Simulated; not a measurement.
Records of electronic-structure calculations.

```yaml
crystal:
  lattice:
    - [0.0, 3.112952, 3.112952]
    - [3.112952, 0.0, 3.112952]
    - [3.112952, 3.112952, 0.0]
  atoms:
    - { symbol: Sb, position: [0.0, 0.0, 0.0] }
    - { symbol: Cu, position: [0.75, 0.75, 0.75] }
    - { symbol: Cu, position: [0.25, 0.25, 0.25] }
    - { symbol: Cu, position: [0.5, 0.5, 0.5] }
kpoints:
  mp_grid: { grid: [10, 10, 10] }
  band_path:
    path:
      - [[0.0, 0.0, 0.0], [0.5, 0.0, 0.5], [0.625, 0.25, 0.625]]
      - [[0.375, 0.375, 0.75], [0.0, 0.0, 0.0], [0.5, 0.5, 0.5], [0.5, 0.25, 0.75], [0.5, 0.0, 0.5]]
    npoints: 8
scf:
  occupations: { method: fermi_dirac, width: 0.05 }
  n_extra_bands: 10
hamiltonian:
  xc: r2scan
  pseudopotentials: { kind: paw }
output:
  forces: true
  stress: true
  dos:
    projected: true
    de: 0.05
    e_range: [-30, 12]
    nscf_kmesh: { grid: [14, 14, 14] }
  fatbands: true
  eigenstates:
    kpoints:
      - [0.0, 0.0, 0.0]
      - [0.08333333, 0.0, 0.08333333]
      - [0.16666667, 0.0, 0.16666667]
      - [0.25, 0.0, 0.25]
      - [0.33333333, 0.0, 0.33333333]
      - [0.41666667, 0.0, 0.41666667]
      # [... 42 more points ...]
      - [-0.33333333, -0.33333333, 0.0]
      - [-0.41666667, -0.41666667, 0.0]
    e_range: [-9.0, 4.0]
    unfold: { supercell_matrix: [[2, 1, 1], [1, 2, 1], [1, 1, 2]] }
# title: Cu3Sb: unfolded bands
# method: DFT, r2SCAN, plane-wave PAW, default files, scalar-relativistic
# program: unnamed code
# settings: cutoff 500 eV, 10×10×10 k-mesh, Fermi-Dirac occupations, smearing width 0.05 eV, photon energies (21.2, 60, 1486.7, 2984.3, 9251.7) eV, gaussian fwhm 0.1 eV, lorentzian fwhm at zero 0.2 eV, lorentzian slope 0.05 eV per eV, sample temperature 300 K, light unpolarised, analyser angle 54.7 deg from the beam (unpolarised) or the polarisation (linear), emission gaussian fwhm 0.8 eV, DOS k mesh 14×14×14, DOS method tetrahedron, spectral half width 0.08 eV, supercell matrix ([2, 1, 1], [1, 2, 1], [1, 1, 2]), paw
# cost: 1 run, 5.2 s in all on 4 threads of AMD EPYC 9R45, shared host (the runs of this entry)
# notes: Spin–orbit coupling is left out, which matters for the heavy atoms here.
# least gap of the main run, on its meshes and path: under 0.05 eV or none
# weight of the stored levels near the edges (6 eV each way at most) held by levels of under half a state: 37 %, in 8.4 levels a point
# strongest listed peak within 13 eV of the zero, at 1486.7 eV: 3.0 eV binding, mostly Cu 3d
# strongest listed peak within 13 eV of the zero, at 21.2 eV: 3.0 eV binding, mostly Cu 3d
# Cu 3d centre of the filled part: -3.63 eV (9.8 states an atom)
```

[Logs are printed without paths, hosts, clocks, repeated set-up lines and the standing remarks that a program may print on its own settings, such as how far it seeks lower states.]

[Hosts, paths, dates, database ids (printed as entryN), source tags and the programs' standing remarks are cut or masked in the printed files.]

[Maps of the electrostatic potential energy from the program leave out the sawtooth potential of an applied field or a dipole correction, so their vacuum need not be flat; work functions include it.]
